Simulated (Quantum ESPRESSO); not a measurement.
# O K-edge XANES of ThGeO4 (I4_1/amd), part 3 of 4

What does one-electron theory with a core hole give for the O K edge of ThGeO4 (I4_1/amd)?

Quantum ESPRESSO 7.5; X-ray absorption near-edge structure, plane-wave PAW PBEsol, one-electron final states by a Lanczos continued fraction.

So far. Step 2 (Ground state of the crystal): The mesh shows a gap of 4.04 eV, so the hole is first treated in a charged cell, without the excited electron. Step 3 (Spectrum without a core hole, O atom 5): Main maxima below 24 eV (height): 2.7 eV (1.52), 5.7 eV (2.15), 8.0 eV (1.57), 12.9 eV (0.98) and 19.3 eV (0.78). A K edge sees empty p states on the absorber.

### Step 8. Spectrum with FCH, O atom 5

The Lanczos recursion gives the spectrum without computing empty bands; each polarisation needs a run of its own on the full k mesh. xe0 is set between filled and empty states, and states below it are cut. The file of filecore holds the core orbital, taken from the hole-free data set.

The input, xspectra.in:

```
&input_xspectra
   calculation='xanes_dipole', edge='K'
   prefix='x', outdir='tmp', xiabs=3, xe0=8.9486
   xonly_plot=.false., x_save_file='xanes.sav'
   xniter=3000, xcheck_conv=20, xerror=0.005
   xcoordcrys=.false., xepsilon(1)=1, xepsilon(2)=0, xepsilon(3)=0
/
&plot
   xnepoint=413, xemin=-10, xemax=45, terminator=.true., cut_occ_states=.true.
   xgamma=0.4
/
&pseudos
   filecore='../O.wfc'
/
&cut_occ
   cut_desmooth=0.1, cut_stepl=0.05, cut_stepu=0.05, cut_ierror=1e-5
/
4 4 4 0 0 0
```

xspectra_1.in, as its differences from xspectra.in of step 8:

```diff
@@ -5,3 +5,3 @@
    xniter=3000, xcheck_conv=20, xerror=0.005
-   xcoordcrys=.false., xepsilon(1)=1, xepsilon(2)=0, xepsilon(3)=0
+   xcoordcrys=.false., xepsilon(1)=0, xepsilon(2)=1, xepsilon(3)=0
 /
```

xspectra_2.in, as its differences from xspectra_1.in of step 8:

```diff
@@ -5,3 +5,3 @@
    xniter=3000, xcheck_conv=20, xerror=0.005
-   xcoordcrys=.false., xepsilon(1)=0, xepsilon(2)=1, xepsilon(3)=0
+   xcoordcrys=.false., xepsilon(1)=0, xepsilon(2)=0, xepsilon(3)=1
 /
```

Launch:

```
> OMP_NUM_THREADS=1 mpirun --oversubscribe --bind-to none -np 4 xspectra.x -nk 4 -in xspectra.in > xspectra.out
```

The log of the run:

```text
     [... banner and references ...]
Reading input_file

     calculation: xanes_dipole

     xepsilon  [cartesian coordinates]:   1.000000   0.000000   0.000000

     xonly_plot: FALSE
        => complete calculation: Lanczos + spectrum plot

     filecore (core-wavefunction file): ../O.wfc

     main plot parameters:
        cut_occ_states: TRUE
        gamma_mode:  constant
        -> using xgamma [eV]:  0.40
        xemin [eV]: -10.00
        xemax [eV]:  45.00
        xnepoint:  413
        xe0 [eV]:   8.948600 (energy zero read in input file)

     WARNING: variable ef_r is obsolete

                      Reading SCF save directory: x.save

     tmp/x.save/

     Exchange-correlation= PBESOL
                           (   1   4  10   8   0   0   0)

     G-vector sticks info

                           Getting the Fermi energy

     From SCF save directory:
        ehomo [eV]:    7.1483 (highest occupied level)
        elumo [eV]:   10.7489 (lowest occupied level)
        ef    [eV]:    7.1483

     -> ef (in eV) will be written in x_save_file

                           Energy zero of the spectrum

     -> ef will NOT be used as energy zero of the spectrum
       (because xe0 read in input file)

     G-vector sticks info

     bravais-lattice index     =            0
     lattice parameter (alat)  =      11.4677  a.u.
     unit-cell volume          =    1153.3325 (a.u.)^3
     number of atoms/cell      =           12
     number of atomic types    =            4
     number of electrons       =        80.00
     number of Kohn-Sham states=           44
     kinetic-energy cutoff     =      88.0000  Ry
     charge density cutoff     =     490.0000  Ry
     Exchange-correlation= PBESOL
                           (   1   4  10   8   0   0   0)

     celldm(1)=  11.467708  celldm(2)=   0.000000  celldm(3)=   0.000000
     celldm(4)=   0.000000  celldm(5)=   0.000000  celldm(6)=   0.000000

     crystal axes: (cart. coord. in units of alat)
               a(1) = (  -0.595704   0.595704   0.538770 )
               a(2) = (   0.595704  -0.595704   0.538770 )
               a(3) = (   0.595704   0.595704  -0.538770 )

     reciprocal axes: (cart. coord. in units 2 pi/alat)
               b(1) = (  0.000000  0.839343  0.928039 )
               b(2) = (  0.839343  0.000000  0.928039 )
               b(3) = (  0.839343  0.839343  0.000000 )

     PseudoPot. #1 for Th:     Pseudo is Projector augmented-wave + core cor, Zval = 12.0

     PseudoPot. #2 for Ge:     Pseudo is Projector augmented-wave + core cor, Zval =  4.0

     ../pp/O.pbesol-n-kjpaw-1sch.UPF
     Pseudo is Projector augmented-wave + core cor, Zval =  7.0
     Shape of augmentation charge: PSQ
     Using radial grid of 1095 points,  4 beta functions with:
                l(1) =   0
                l(2) =   0
                l(3) =   1
                l(4) =   1
     Q(r) pseudized with 0 coefficients

     ../pp/O.pbesol-n-kjpaw.UPF
     Pseudo is Projector augmented-wave + core cor, Zval =  6.0
     Shape of augmentation charge: PSQ
     Using radial grid of 1095 points,  4 beta functions with:
                l(1) =   0
                l(2) =   0
                l(3) =   1
                l(4) =   1
     Q(r) pseudized with 0 coefficients

     atomic species   valence    mass     pseudopotential
     Th               12.00     1.00000     Th( 1.00)
     Ge                4.00     1.00000     Ge( 1.00)
     O0                7.00     1.00000     O ( 1.00)
     O                 6.00     1.00000     O ( 1.00)

      2 Sym. Ops. (no inversion) found

   Cartesian axes

     site n.     atom                  positions (alat units)
         1        Th     tau(   1) = (   0.0000000   0.5957041   0.2693851  )
         2        Th     tau(   2) = (   0.0000000   0.0000000   0.0000000  )
         3        Ge     tau(   3) = (   0.5957041   0.0000000   0.2693851  )
         4        Ge     tau(   4) = (   0.0000000   0.0000000   0.5387702  )
         5        O0     tau(   5) = (   0.2148109  -0.0000000   0.7312190  )
[...]
k(    3) = (   0.4196715   0.4196715   0.0000000), wk =   0.0312500
        k(    4) = (   0.6295072   0.6295072   0.0000000), wk =   0.0312500
        k(    5) = (   0.2098357   0.0000000   0.2320098), wk =   0.0312500
[...]
k(   62) = (   0.8393430   0.8393430   1.3920591), wk =   0.0312500
        k(   63) = (   1.0491787   1.0491787   1.3920591), wk =   0.0312500
        k(   64) = (   1.2590144   1.2590144   1.3920591), wk =   0.0312500

     Dense  grid:   211315 G-vectors     FFT dimensions: (  81,  81,  81)

     Smooth grid:   128637 G-vectors     FFT dimensions: (  72,  72,  72)

     The potential is recalculated from file :
     tmp/x.save/charge-density

     Starting wfcs are   74 atomic wfcs
     Checking if some PAW data can be deallocated...

               Reading core wavefunction file for the absorbing atom

     ../O.wfc successfully read

                              Attributing the PAW radii
                     for the absorbing atom [units: Bohr radius]

        PAW proj 1: r_paw(l= 0)= 1.95  (1.5*r_cut)
        PAW proj 2: r_paw(l= 0)= 1.95  (1.5*r_cut)
        PAW proj 3: r_paw(l= 1)= 2.03  (1.5*r_cut)
        PAW proj 4: r_paw(l= 1)= 2.03  (1.5*r_cut)

        NB: The calculation will not necessary use all these r_paw values.
            - For a edge in the electric-dipole approximation,
              only the r_paw(l=1) values are used.
            - For a K edge in the electric-quadrupole approximation,
              only the r_paw(l=2) values are used.

            - For a L2 or L3 edge in the electric-quadrupole approximation,

              all projectors (s, p and d) are used.

                          Starting XANES calculation
                     in the electric dipole approximation

     Method of calculation based on the Lanczos recursion algorithm
        - STEP 1: Construction of a kpoint-dependent Lanczos basis,
          in which the Hamiltonian is tridiagonal (each 'iter'
          corresponds to the calculation of one more Lanczos vector)
        - STEP 2: Calculation of the cross-section as a continued fraction
          averaged over the k-points.

     ... Begin STEP 1 ...

        Radial transition matrix element(s) used in the calculation of the
        initial vector of the Lanczos basis (|tilde{phi}_abs> normalized)
        | For PAW proj. (l=1) #1: radial matrix element =   0.159558625
        | For PAW proj. (l=1) #2: radial matrix element =   0.204266769

NB: the    16 k-point are not all listed below because npool=  4
        |-------------------------------------------------------------
        ! k-point #     1:  ( 0.0000,  0.0000,  0.0000),  0.0312,   1
        |-------------------------------------------------------------
 okvan= T
        |   Norm of the initial Lanczos vector: 0.11070958E+00
        |   Estimated error at iter     20:   1.00496063
        |   Estimated error at iter     40:   0.46748606
        |   Estimated error at iter     60:   0.25928530
        |   Estimated error at iter     80:   0.11550192
        |   Estimated error at iter    100:   0.38489560
[...]
!   => CONVERGED at iter    460 with error=  0.00479311
        |-------------------------------------------------------------
        ! k-point #     2:  ( 0.2098,  0.2098,  0.0000),  0.0312,   1
        |-------------------------------------------------------------
 okvan= T
        |   Norm of the initial Lanczos vector: 0.11070953E+00
[...]
!   => CONVERGED at iter    560 with error=  0.00427553
        |-------------------------------------------------------------
     [... 13 further k-points ...]
        ! k-point #    16:  ( 1.2590,  0.6295,  0.6960),  0.0312,   1
        |-------------------------------------------------------------
 okvan= T
        |   Norm of the initial Lanczos vector: 0.11070954E+00
[...]
|   Estimated error at iter    520:   0.00850441
        |   Estimated error at iter    540:   0.00635320
        |   Estimated error at iter    560:   0.00708841
        !   => CONVERGED at iter    580 with error=  0.00498004

     Results of STEP 1 successfully written in x_save_file
     x_save_file name:
     ->  xanes.sav
     x_save_file version:  2

     ... End STEP 1 ...

     ... Begin STEP 2 ...

     The spectrum is calculated using the following parameters:
        xe0 [eV]:    8.9486
        the occupied states are elimintate from the spectrum
        xemin [eV]: -10.00
        xemax [eV]:  45.00
        xnepoint:  413
        constant broadening parameter [eV]:    0.400
        Core level energy [eV]:  -543.1
         (from electron binding energy of neutral atoms in X-ray data booklet)

     Cross-section successfully written in xanes.dat

     ... End STEP 2 ...

                                END JOB XSpectra
```

Wall time 8.6 min (4 MPI ranks of Arm Neoverse V1, shared host); peak memory 0.62 GiB; 34 min of CPU time.

The O K spectrum, O atom 5, full core hole (charged cell) (energy from the lowest empty level; intensity scaled to a mean of 1 over the first 20 eV; the points at xe0, where the cut of filled states can leave a spike, are interpolated; polarised curves are means over the symmetry-equivalent atoms):

```csv
E (eV),isotropic,ε ⊥ c,ε ∥ c
-2.0,0.08,0.07,0.10
-1.5,0.10,0.08,0.13
-1.0,0.14,0.11,0.18
-0.5,0.21,0.17,0.30
0.0,0.41,0.31,0.61
0.5,0.97,0.68,1.55
1.0,1.29,0.94,1.99
1.5,1.53,1.33,1.94
2.0,1.89,1.87,1.91
2.5,1.63,1.57,1.75
3.0,1.37,1.52,1.09
3.5,1.30,1.44,1.02
4.0,1.42,1.37,1.51
4.5,1.68,1.27,2.50
5.0,2.04,1.42,3.28
5.5,2.06,1.67,2.84
6.0,1.91,1.87,1.99
6.5,1.52,1.57,1.41
7.0,1.21,1.23,1.18
7.5,1.16,1.26,0.95
8.0,1.11,1.28,0.77
8.5,0.83,0.96,0.56
9.0,0.71,0.84,0.44
9.5,0.74,0.89,0.44
10.0,0.72,0.85,0.47
10.5,0.76,0.87,0.54
11.0,0.68,0.76,0.52
11.5,0.57,0.62,0.48
12.0,0.54,0.55,0.51
12.5,0.65,0.65,0.66
13.0,0.87,0.82,0.97
13.5,0.80,0.74,0.93
14.0,0.67,0.65,0.70
14.5,0.56,0.54,0.59
15.0,0.52,0.51,0.53
15.5,0.53,0.56,0.45
16.0,0.48,0.51,0.41
16.5,0.50,0.51,0.46
17.0,0.54,0.53,0.56
17.5,0.57,0.57,0.56
18.0,0.61,0.64,0.55
18.5,0.70,0.74,0.62
19.0,0.82,0.88,0.69
19.5,0.91,1.01,0.72
20.0,0.76,0.80,0.68
20.5,0.70,0.70,0.69
21.0,0.68,0.66,0.72
21.5,0.68,0.66,0.72
22.0,0.70,0.67,0.76
22.5,0.74,0.68,0.86
23.0,0.81,0.73,0.97
23.5,0.83,0.75,1.01
24.0,0.89,0.80,1.06
24.5,0.92,0.87,1.03
25.0,0.90,0.86,0.96
25.5,0.80,0.80,0.81
26.0,0.70,0.70,0.69
26.5,0.70,0.72,0.68
27.0,0.78,0.83,0.68
27.5,0.78,0.82,0.69
28.0,0.70,0.72,0.65
28.5,0.67,0.68,0.64
29.0,0.67,0.68,0.66
29.5,0.73,0.74,0.73
30.0,0.83,0.82,0.84
30.5,0.87,0.81,0.97
31.0,0.82,0.72,1.00
31.5,0.80,0.69,1.01
32.0,0.82,0.69,1.08
```

Main maxima below 24 eV (height): 0.9 eV (1.32), 2.1 eV (1.89), 5.4 eV (2.07), 10.5 eV (0.76), 13.0 eV (0.87) and 19.4 eV (0.92). 

The hole costs E(hole) − E(ground) = 526.89 eV, and the lowest empty level of the hole cell lies at 10.75 eV, which puts the zero at 537.64 eV. One term is added: -8.91 eV, since the hole is spin-paired here and a spin-polarised one costs that much less in the free atom (computed apart). The photon energy is then 528.73 eV. The functional and the charged cell's background leave an error in such absolute values: in the free atom PBEsol prices this hole 2.1 eV below PBE (computed apart), and PBE is itself good to a few eV.

### Step 9. Another broadening

The final state's lifetime shortens with energy, so measured features broaden above the edge; the saved Lanczos coefficients are redrawn with a width that grows.

The input, xspectra_plot.in:

```
&input_xspectra
   calculation='xanes_dipole', edge='K'
   prefix='x', outdir='tmp', xiabs=3, xe0=8.9486
   xonly_plot=.true., x_save_file='xanes.sav'
   xniter=3000, xcheck_conv=20, xerror=0.005
   xcoordcrys=.false., xepsilon(1)=1, xepsilon(2)=0, xepsilon(3)=0
/
&plot
   xnepoint=413, xemin=-10, xemax=45, terminator=.true., cut_occ_states=.true.
   gamma_mode='variable', gamma_energy(1)=4, gamma_energy(2)=25, gamma_value(1)=0.3, gamma_value(2)=2.5
/
&pseudos
   filecore='../O.wfc'
/
&cut_occ
   cut_desmooth=0.1, cut_stepl=0.05, cut_stepu=0.05, cut_ierror=1e-5
/
4 4 4 0 0 0
```

Launch:

```
> OMP_NUM_THREADS=1 xspectra.x -in xspectra_plot.in > xspectra_plot.out
```

The log of the run:

```text
     [... banner and references ...]
Reading input_file
     -------------------------------------------------------------------------

     calculation: xanes_dipole

     xonly_plot: TRUE
        => only the spectrum plot

     main plot parameters:
        cut_occ_states: TRUE
        gamma_mode:  variable
        -> first, constant up to point ( 4.00, 0.30) [eV]
        -> then, linear up to point (25.00, 2.50) [eV]
        -> finally, constant up to xemax
        xemin [eV]: -10.00
        xemax [eV]:  45.00
        xnepoint:  413
[...]
xemin [eV]: -10.00
        xemax [eV]:  45.00
        xnepoint:  413
        energy-dependent broadening parameter:
         -> first, constant up to point ( 4.00, 0.30) [eV]
         -> then, linear up to point (25.00, 2.50) [eV]
         -> finally, constant up to xemax
        Core level energy [eV]:  -543.1
         (from electron binding energy of neutral atoms in X-ray data booklet)

     Cross-section successfully written in xanes.dat

     -------------------------------------------------------------------------
                                END JOB XSpectra
     -------------------------------------------------------------------------
[key lines of the parts left out:]
Fermi level [eV]:   7.1483
```

It took 4 s on 1 MPI rank; peak memory 0.05 GiB.

With a Lorentzian half width 0.3 eV up to 4 eV, rising linearly to 2.5 eV at 25 eV (counted from xe0, 1.8 eV below the zero used here), the maxima are 0.9 eV (1.45), 2.1 eV (2.03) and 5.3 eV (1.89).

[end of part 3 of 4]

[Banner, clock and machine lines of the logs are left out without a mark of their own.]

[Logs are printed without paths, hosts, clocks, repeated set-up lines and the standing remarks that a program may print on its own settings, such as how far it seeks lower states.]

[Hosts, paths, dates, database ids (printed as entryN), source tags and the programs' standing remarks are cut or masked in the printed files.]

[Lists of maxima count a maximum above −3 eV only where it reaches 4 % of the highest in the window and stands out from its surroundings by 2 % of it (1.5 % where it reaches 55 %); shoulders and weaker maxima are passed over, and of the rest the first, up to two pre-edge ones and the few strongest are named.]
